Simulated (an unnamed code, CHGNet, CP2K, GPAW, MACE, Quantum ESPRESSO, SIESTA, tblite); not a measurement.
## I-4 (COD entry) Al2CdS4, size series (56 atoms) in other programs, against a plane-wave reference

How near do other programs and methods come to a plane-wave reference for I-4 (COD entry) Al2CdS4, size series (56 atoms)? A plane-wave run serves as the reference.

Calculated with the unnamed code; Kohn-Sham DFT, PBE, PAW, plane waves.

### 1. The starting structure

The cell holds 56 atoms: 16 Al, 8 Cd and 32 S. Its edges and angles: a = 11.128 Å, b = 11.128 Å, c = 10.320 Å, α = 90.0°, β = 90.0°, γ = 90.0°. It derives from Al2CdS4 (I-4 (measured, COD)), repeated 2×2×1. I-4 (COD entry) Al2CdS4 (cell 5.564, 5.564, 10.32, 90, 90, 90), 2 x 2 x 1 conventional cells; every coordinate displaced by a Gaussian of 0.08 Å. Then every atom was moved at random, 0.03 Å r.m.s. a Cartesian component.

### 2. Reference: unnamed code, plane waves

The PAW files are the set soft_2.

File input.yaml:

```yaml
crystal:
  lattice:
    - [11.128, 0.0, 0.0]
    - [0.0, 11.128, 0.0]
    - [0.0, 0.0, 10.32]
  atoms:
    - { symbol: Al, position: [0.00872, 0.25071, 0.25284] }
    - { symbol: Al, position: [0.24665, 0.0004, 0.74799] }
    - { symbol: Al, position: [0.0116, 0.00698, 0.99187] }
    - { symbol: Al, position: [0.24722, 0.25554, 0.48837] }
    [... 46 atom lines left out ...]
    - { symbol: S, position: [0.61659, 0.87926, 0.86619] }
    - { symbol: S, position: [0.88657, 0.62695, 0.87206] }
    - { symbol: S, position: [0.88075, 0.85474, 0.62214] }
    - { symbol: S, position: [0.62473, 0.6357, 0.62062] }
    - { symbol: S, position: [0.86511, 0.61835, 0.35976] }
    - { symbol: S, position: [0.63138, 0.87205, 0.37138] }
kpoints:
  mp_grid: { grid: [1, 1, 1] }
hamiltonian:
  xc: pbe
scf:
  occupations: { method: fermi_dirac, width: 0.05 }
output:
  forces: true
  eigenvalues: true
  populations: true
  stress: true
```

The run is started by

```
$ dft run input.yaml --threads 8 --pin off --max-ram 15872MiB --backend cpu --events-out ev --progress --plain --runs-dir out
```

Numbers of over 12 decimals in the logs are rounded to 6 here.

The program printed:

```text
[...]
Pseudopotentials: kind: paw
Pseudopotential: Al, paw, valence charge 3, recommended cutoff 420 eV (normal), Al.paw
Pseudopotential: Cd, paw, valence charge 20, recommended cutoff 420 eV (normal), Cd.paw
Pseudopotential: S, paw, valence charge 6, recommended cutoff 420 eV (normal), S.paw
[... 5 lines on functional and potentials left out ...]
Crystal: 56 atoms, lattice volume = 1277.950 Å³
Basis set: ecut = 420 eV, 24999 PW (Γ), exchange–correlation on 150×150×144 points (8 copies of the dense FFT grid, shifted against one another)
Bands: 256, of which v1, the nominal top of the filled ones, is band 200 counted from 1 (199 counted from 0)
Symmetry: 1 space group operations
Space group: P1 (ITA 1), of the structure as read, at distance tolerance 1.1e-4 Å
k-points: 1
[... 7 lines on functional and potentials left out ...]
Initial density: superposition of atomic densities (neutral atoms: chi_scale 0, normalization atom), corrected by the library's trained network
Initial wavefunctions: pseudopotential atomic-orbital guess
[...]
SCF iter   1: F=—  HF=-103545.924985 eV  |F-HF|=—  |Δ(HF+E_count)|=         —  Δρ=1.19e-3  dr2=2.38e-2  ethr=1.77e-3  ⟨swp⟩=6.0  Hψ=1015  notcnv=0  defer=27
preconditioner: auto → Resta (q_TF=auto, 2.248 Å⁻¹)  ε∞=4.5  [insulator: Δε(μ)=2.188 eV  Ē_g=10.207 eV  σ=0.050 eV  W_gap=1.00  n_scr=250 (ndim 8)  ℏωp=19.0 eV  f_vac=0.004  D(μ)=0.00/eV (n_scr^D=0)  ε∞_Penn≈4.5]
[...]
SCF iter   6: F=—  HF=-103545.942415 eV  |F-HF|=—  |Δ(HF+E_count)|=   9.02e-6  Δρ=7.52e-6  dr2=7.90e-7  ethr=2.46e-9  ⟨swp⟩=2.0  Hψ=398  notcnv=0  defer=34
SCF iter   7: F=-103545.942416 eV  HF=-103545.942416 eV  |F-HF|=1.27e-8  |Δ(HF+E_count)|=   1.28e-6  Δρ=1.82e-6  dr2=6.97e-8  ethr=2.50e-11  ⟨swp⟩=12.0  Hψ=1588  notcnv=0
SCF 1 converged in 7 iterations: F = -103545.942416 eV  dr2 = 6.97e-8
[...]
SCF converged after 7 iterations
Free energy (F): -103545.942416 eV
Harris-Foulkes:  -103545.942416 eV  (|F-HF|=1.27e-8)
Internal energy: -103545.942416 eV  (E = F + TS)
E sigma→0 (E₀):  -103545.942416 eV
Fermi energy:    5.934527 eV
--- Per-component energies (eV) ---
[...]
Σ components = -103545.942416   (vs F -103545.942416, Δ=0.00e0)
--- Forces (eV/Å), atoms counted from 1 ---
  atom   1  Al    -1.07469862    -0.66743353    -0.71500370
  atom   2  Al    -0.75948973     0.66604784    -0.02231437
  atom   3  Al    -0.20148264    -0.83328923     0.18963736
  atom   4  Al    -0.09356727    -0.65016313     0.30693259
[...]
atom  56  S     -0.27255829    -1.05134259    -1.05160048
  max |Σ_I F_I| component: 1.88e-5 eV/Å
--- Stress (GPa, compression-positive) ---
        0.709891       0.656932      -0.139374
        0.656939       0.872564       0.628108
       -0.139367       0.628114       2.112673
  P = ⅓ Tr σ = 1.2317 GPa (12.317 kbar)
--- Band table (eV) ---
  k-point 0: bands = ["-96.9232", "-96.7758", "-96.7662", "-96.6909", [... 240 levels ...], "10.6261", "10.6865", "10.7116", "10.7568", "10.8555", "10.8945", "10.9142", "10.9785", "11.0102", "11.0341", "11.1131", "11.1760"]
--- Löwdin populations: 56 sites ---
  site symbol       q [e]
     0     Al      2.4483
     1     Al      2.4449
     2     Al      2.4281
[...]
55      S      6.5356
  spilling = 0.008752 (of n_electrons = 400.000000)
```

Elapsed: 4.5 s, on 8 threads of Arm Neoverse V2, shared host; peak memory 1.4 GiB.

Reading the cycles: dr2 is the Hartree energy of the density residual (eV), the measure of convergence; HF is the Harris–Foulkes estimate of the energy, which meets the free energy F at convergence.

Read from the output:

```
free energy                                      : -103545.9424 eV
free energy per atom                             : -1849.0347 eV/atom
SCF cycles                                       : 7
pressure                                         : 1.232 GPa
r.m.s. force component                           : 1.254 eV/Å
longest force                                    : 4.442 eV/Å
Fermi energy                                     : 5.935 eV
gap (highest filled to lowest empty level) : 2.17 eV
spilling of the projection                       : 0.008752
```

Length of the force by element:

| element | coordination | atoms | mean length of the force (eV/Å) | spread | least | most |
| --- | --- | --- | --- | --- | --- | --- |
| Al | all | 16 | 1.72 | 0.959 | 0.345 | 4.44 |
| Cd | all | 8 | 1.42 | 0.601 | 0.818 | 2.87 |
| S | all | 32 | 2.23 | 0.854 | 0.800 | 4.02 |

Löwdin charges by element (they lack the spilled electrons, 0.063 e an atom on average):

| element | coordination | atoms | mean charge (e) | spread | least | most |
| --- | --- | --- | --- | --- | --- | --- |
| Al | all | 16 | 0.574 | 0.02 | 0.547 | 0.613 |
| Cd | all | 8 | 1.35 | 0.0144 | 1.33 | 1.38 |
| S | all | 32 | -0.516 | 0.033 | -0.598 | -0.450 |

The levels nearest the highest filled one (over half full), pooled over k-points and spins:

| level less the highest filled one (eV) | occupation |
| --- | --- |
| -0.320 | 2 |
| -0.299 | 2 |
| -0.281 | 2 |
| -0.0861 | 2 |
| -0.0593 | 2 |
| 0 | 2 |
| 2.17 | 0 |
| 2.70 | 0 |
| 2.82 | 0 |
| 2.91 | 0 |
| 3.00 | 0 |
| 3.05 | 0 |

The run ends at a pressure of 1.23 GPa, with forces up to 4.4 eV/Å.

### 3. The ladder

The programs:
- CHGNet: machine-learned potential, published weights.
- CP2K 2026.2: Gaussian basis with GTH pseudopotentials and a plane-wave density; labels give functional, basis (MOLOPT sets; SR short-range, UZH the newer set with its own potentials), grid cutoff/relative cutoff and solver (OT: orbital transformation; TRS4, TC2, SIGN: linear-scaling purification with its sparsity filter), or its built-in tight binding.
- GPAW 26.7.0: PAW with atomic orbitals (LCAO), plane waves or a real-space grid of spacing h.
- MACE: machine-learned potential, published weights.
- Quantum ESPRESSO 7.5: plane waves; labels (QE) give functional, pseudopotential set and cutoffs of waves/density.
- SIESTA 5.4.2: numerical atomic orbitals, whose automatically made sets are far from complete, with PseudoDojo norm-conserving potentials that we converted to its format (checked against plane waves on the same files for H, C, O, Si, Ge and Ca alone); labels give functional, basis size, energy shift and mesh cutoff.
- tblite 0.8.0: extended tight binding, driven from Python.

All use the same cell and atoms; the electronic-structure runs use the same k-mesh, and an electronic temperature of 580 K (0.05 eV) where levels are smeared.

Differences are against the plane-wave reference, forces as r.m.s. over components; share is that over the reference's r.m.s. force, slope the least-squares factor from reference forces to these. Total energies of different programs have different zeros and aren't compared.

| run | Δ force, r.m.s. (meV/Å) | share (%) | slope | Δ pressure (GPa) | Δ gap (eV) | cores | CPU time | memory (GiB) |
| --- | --- | --- | --- | --- | --- | --- | --- | --- |
| reference | - | - | - | - | - | 8 | 32 s | 1.4 |
| CHGNet 0.3.0 potential | 187 | 14.9 | 0.912 | 0.0793 | - | 1 | - | - |
| CP2K GFN1-xTB, diagonalisation | 662 | 52.8 | 0.797 | -19.6 | - | 1 | - | - |
| CP2K PBE+D4, DZVP-MOLOPT-SR, 350/50 Ry, diagonalisation | 86.5 | 6.90 | 1.046 | -1.95 | -0.0547 | 2 | - | - |
| CP2K PBE, DZVP-MOLOPT (SR for Al, Cd), 350/50 Ry, diagonalisation | 73.8 | 5.89 | 1.043 | 0.230 | -0.0496 | 2 | - | - |
| CP2K PBE, DZVP-MOLOPT-SR, 244/50 Ry, diagonalisation (coarse) | 85.0 | 6.78 | 1.046 | 0.249 | -0.0547 | 2 | - | - |
| CP2K PBE, DZVP-MOLOPT-SR, 350/30 Ry, diagonalisation (coarse) | 84.8 | 6.76 | 1.046 | 0.256 | -0.0546 | 2 | - | - |
| CP2K PBE, DZVP-MOLOPT-SR, 350/50 Ry, diagonalisation | 84.7 | 6.76 | 1.046 | 0.251 | -0.0547 | 2 | - | - |
| CP2K PBE, DZVP-MOLOPT-SR, 489/50 Ry, diagonalisation | 84.4 | 6.73 | 1.046 | 0.251 | -0.0547 | 2 | - | - |
| CP2K PBE, SZV-MOLOPT-SR, 350/50 Ry, diagonalisation (coarse) | 317 | 25.3 | 1.184 | 1.24 | -0.439 | 1 | - | - |
| CP2K PBE, TZV2P-UZH, 350/50 Ry, diagonalisation | 46.2 | 3.68 | 1.020 | -0.0984 | -0.0097 | 4 | - | - |
| CP2K PBEsol, PBE potentials, DZVP-MOLOPT-SR, 350/50 Ry, diagonalisation | 55.5 | 4.43 | 1.002 | -1.25 | -0.149 | 2 | - | - |
| CP2K r2SCAN, SCAN potentials, DZVP-UZH(SCAN), 600/50 Ry, diagonalisation | 123 | 9.81 | 1.058 | -1.72 | 0.379 | 4 | - | - |
| GPAW PBE, LCAO dzp, h 0.2 Å | 106 | 8.47 | 1.024 | - | -0.0349 | 1 | - | - |
| GPAW PBE, LCAO dzp, h 0.2 Å, other mixer settings | 108 | 8.64 | 1.023 | - | -0.0353 | 1 | - | - |
| GPAW PBE, LCAO dzp, h 0.25 Å (coarse) | 113 | 9.00 | 1.027 | - | -0.0318 | 1 | - | - |
| GPAW PBE, LCAO szp(dzp), h 0.2 Å (coarse) | 210 | 16.8 | 1.025 | - | -0.105 | 1 | - | - |
| MACE MP-0b3 medium potential | 57.1 | 4.55 | 1.013 | -0.440 | - | 1 | - | - |
| MACE MPA-0 medium potential | 63.1 | 5.03 | 1.035 | -0.112 | - | 1 | - | - |
| QE PBE+D3(BJ), sssp-1.3.0-efficiency, 45/360 Ry | 18.8 | 1.50 | 1.011 | -2.32 | -1.0e-4 | 4 | - | - |
| QE PBE, sg15-1.2, 60/240 Ry (coarse) | 16.2 | 1.29 | 1.010 | -0.218 | 1.0e-4 | 4 | - | - |
| QE PBE, sssp-1.3.0-efficiency, 45/360 Ry | 15.6 | 1.24 | 1.010 | -0.159 | -1.0e-4 | 4 | - | - |
| SIESTA BLYP, PBE potentials, DZP, shift 0.01 Ry, mesh 300 Ry | 164 | 13.1 | 1.056 | 3.29 | 0.199 | 1 | - | - |
| SIESTA PBE, DZ, shift 0.01 Ry, mesh 300 Ry (coarse) | 260 | 20.7 | 1.112 | 3.03 | -0.415 | 1 | - | - |
| SIESTA PBE, DZP, shift 0.01 Ry, mesh 300 Ry | 124 | 9.87 | 1.022 | -0.0342 | 0.145 | 1 | - | - |
| SIESTA PBE, SZP, shift 0.01 Ry, mesh 300 Ry (coarse) | 347 | 27.7 | 1.034 | 1.79 | 0.178 | 1 | - | - |
| SIESTA PBE, TZP, shift 0.01 Ry, mesh 300 Ry | 103 | 8.23 | 1.023 | -0.349 | 0.103 | 2 | - | - |
| tblite GFN1-xTB | 274 | 21.8 | 0.930 | -1.67 | - | 1 | - | - |
| tblite GFN2-xTB | 336 | 26.8 | 0.830 | -3.82 | - | 1 | - | - |

Rows marked coarse were listed beforehand as settings not expected to be converged; some can still land near the reference.

CPU time is summed over cores on a shared host, where runs went side by side, so it is rough.

Mean charges by element (e), by run and scheme:

| run | scheme | Al | Cd | S |
| --- | --- | --- | --- | --- |
| reference | Löwdin | +0.57 | +1.35 | -0.52 |
| CP2K GFN1-xTB, diagonalisation | Mulliken | +0.85 | +1.39 | -0.77 |
| CP2K PBE+D4, DZVP-MOLOPT-SR, 350/50 Ry, diagonalisation | Mulliken | +0.34 | -0.09 | -0.15 |
| CP2K PBE, DZVP-MOLOPT (SR for Al, Cd), 350/50 Ry, diagonalisation | Mulliken | +0.27 | -0.32 | -0.05 |
| CP2K PBE, DZVP-MOLOPT-SR, 244/50 Ry, diagonalisation | Mulliken | +0.34 | -0.09 | -0.15 |
| CP2K PBE, DZVP-MOLOPT-SR, 350/50 Ry, diagonalisation | Mulliken | +0.34 | -0.09 | -0.15 |
| CP2K PBE, DZVP-MOLOPT-SR, 489/50 Ry, diagonalisation | Mulliken | +0.34 | -0.09 | -0.15 |
| CP2K PBE, TZV2P-UZH, 350/50 Ry, diagonalisation | Mulliken | +0.60 | +0.87 | -0.52 |
| CP2K PBEsol, PBE potentials, DZVP-MOLOPT-SR, 350/50 Ry, diagonalisation | Mulliken | +0.32 | -0.18 | -0.12 |
| CP2K r2SCAN, SCAN potentials, DZVP-UZH(SCAN), 600/50 Ry, diagonalisation | Mulliken | +0.57 | +0.64 | -0.44 |
| SIESTA BLYP, PBE potentials, DZP, shift 0.01 Ry, mesh 300 Ry | Hirshfeld | +0.21 | +0.45 | -0.21 |
| SIESTA PBE, DZP, shift 0.01 Ry, mesh 300 Ry | Hirshfeld | +0.17 | +0.44 | -0.20 |
| SIESTA PBE, TZP, shift 0.01 Ry, mesh 300 Ry | Hirshfeld | +0.18 | +0.44 | -0.20 |
| tblite GFN1-xTB | Mulliken | +0.21 | +0.24 | -0.17 |
| tblite GFN2-xTB | Mulliken | +0.50 | +0.29 | -0.32 |

The reference's Löwdin charges lack the electrons that the projection spills, 0.063 e an atom on average.

Within one program, basis, potentials and functional, energies share a zero. Each run against its twin at the usual cutoff or grid and solver:

| run | twin | Δ energy (meV/atom) | Δ force, r.m.s. (meV/Å) |
| --- | --- | --- | --- |
| CP2K PBE, DZVP-MOLOPT-SR, 244/50 Ry, diagonalisation | DZVP-MOLOPT-SR, 350/50 Ry, diagonalisation | 0.0369 | 8.38 |
| CP2K PBE, DZVP-MOLOPT-SR, 350/30 Ry, diagonalisation | DZVP-MOLOPT-SR, 350/50 Ry, diagonalisation | -0.0565 | 1.44 |
| CP2K PBE, DZVP-MOLOPT-SR, 489/50 Ry, diagonalisation | DZVP-MOLOPT-SR, 350/50 Ry, diagonalisation | 0.0021 | 4.81 |
| GPAW PBE, LCAO dzp, h 0.2 Å, other mixer settings | LCAO dzp, h 0.2 Å | -1.0e-4 | 4.05 |
| GPAW PBE, LCAO dzp, h 0.25 Å | LCAO dzp, h 0.2 Å | 97.4 | 32.2 |

### 4. Results

```yaml
reference_r_m_s_force_component: 1.25 eV/Å
nearest_in_forces: QE PBE, sssp-1.3.0-efficiency, 45/360 Ry, 1.2 %
farthest_in_forces: CP2K GFN1-xTB, diagonalisation, 53 %
```

What this shows: PBE on plane waves or a grid with other potentials, cutoffs or grids, coarse settings apart, differs from the reference by 1.2 % (QE PBE, sssp-1.3.0-efficiency, 45/360 Ry) of the r.m.s. force; this holds the reference's own error, so differences of a few per cent don't tell which side is nearer the exact PBE result (QE's 45 Ry are 612 eV, against the reference's 420 eV). The PBE runs in local orbitals, coarse settings apart, differ by 3.7 % (CP2K PBE, TZV2P-UZH, 350/50 Ry, diagonalisation) to 9.9 % (SIESTA PBE, DZP, shift 0.01 Ry, mesh 300 Ry); basis, grid and potentials can all enter. Tight binding differs by 22 % (tblite GFN1-xTB) to 53 % (CP2K GFN1-xTB, diagonalisation); it is another model, with fitted parameters of its own, and the xTB methods hold dispersion. Machine-learned potentials differ by 4.6 % (MACE MP-0b3 medium potential) to 15 % (CHGNet 0.3.0 potential); they were trained on other programs' data. Rows with another functional or a dispersion term differ by 1.5 % (QE PBE+D3(BJ), sssp-1.3.0-efficiency, 45/360 Ry) to 13 % (SIESTA BLYP, PBE potentials, DZP, shift 0.01 Ry, mesh 300 Ry), which mixes the change of model with differences of basis and potentials, some of them made for another functional. CP2K GFN1-xTB, diagonalisation needed 72 SCF steps. Runs with settings chosen to be coarse differ by 1.3 % (QE PBE, sg15-1.2, 60/240 Ry) to 28 % (SIESTA PBE, SZP, shift 0.01 Ry, mesh 300 Ry), their programs' other errors included. The tblite GFN1-xTB pressure misses by -1.7 GPa. CP2K PBE, SZV-MOLOPT-SR, 350/50 Ry, diagonalisation stiffens the forces by a factor of 1.18 while following their directions (correlation 0.989). At the same functional, gaps differ from the reference's 2.17 eV by between -0.44 and +0.18 eV. These are spacings on the run's k-points, which needn't hold the band edges. In pressure, SIESTA PBE, DZ, shift 0.01 Ry, mesh 300 Ry misses by +3.0 GPa, at the same functional. Charges hang on model, scheme and program or settings: among these rows the mean for Cd runs from -0.32 to +1.39 e, even in sign. In the reference: filled and empty levels are parted by 2.17 eV at Γ alone; the mesh holds the band edges only if they fold onto it, so the gap at this level can be narrower or closed, while semilocal functionals tend to narrow gaps against experiment. In the reference: mean Löwdin charges: Al +0.57, Cd +1.35, S -0.52 e (they miss 0.88 % of the electrons, so they add up to more than the cell's charge). Periodic xTB results under one method name differ between programs and library versions. The potentials hold different valence shells: 400 electrons in the reference, 336 in CP2K with DZVP-MOLOPT, 336 in GPAW, 336 in Quantum ESPRESSO with SSSP and 528 in Quantum ESPRESSO with SG15; this bears on differences. Machine-learned potentials mimic data converged in k, so the reference's own k-point error enters their differences. The electronic-structure runs sample only Γ, in a cell whose shortest periodic width is 10 Å.

[Also dropped from logs without a mark: logging warnings of Python, and SIESTA's first energy breakdown and zero terms.]

[Logs are printed without paths, hosts, clocks, repeated set-up lines and the standing remarks that a program may print on its own settings, such as how far it seeks lower states.]

[Hosts, paths, dates, database ids (printed as entryN), source tags and the programs' standing remarks are cut or masked in the printed files.]
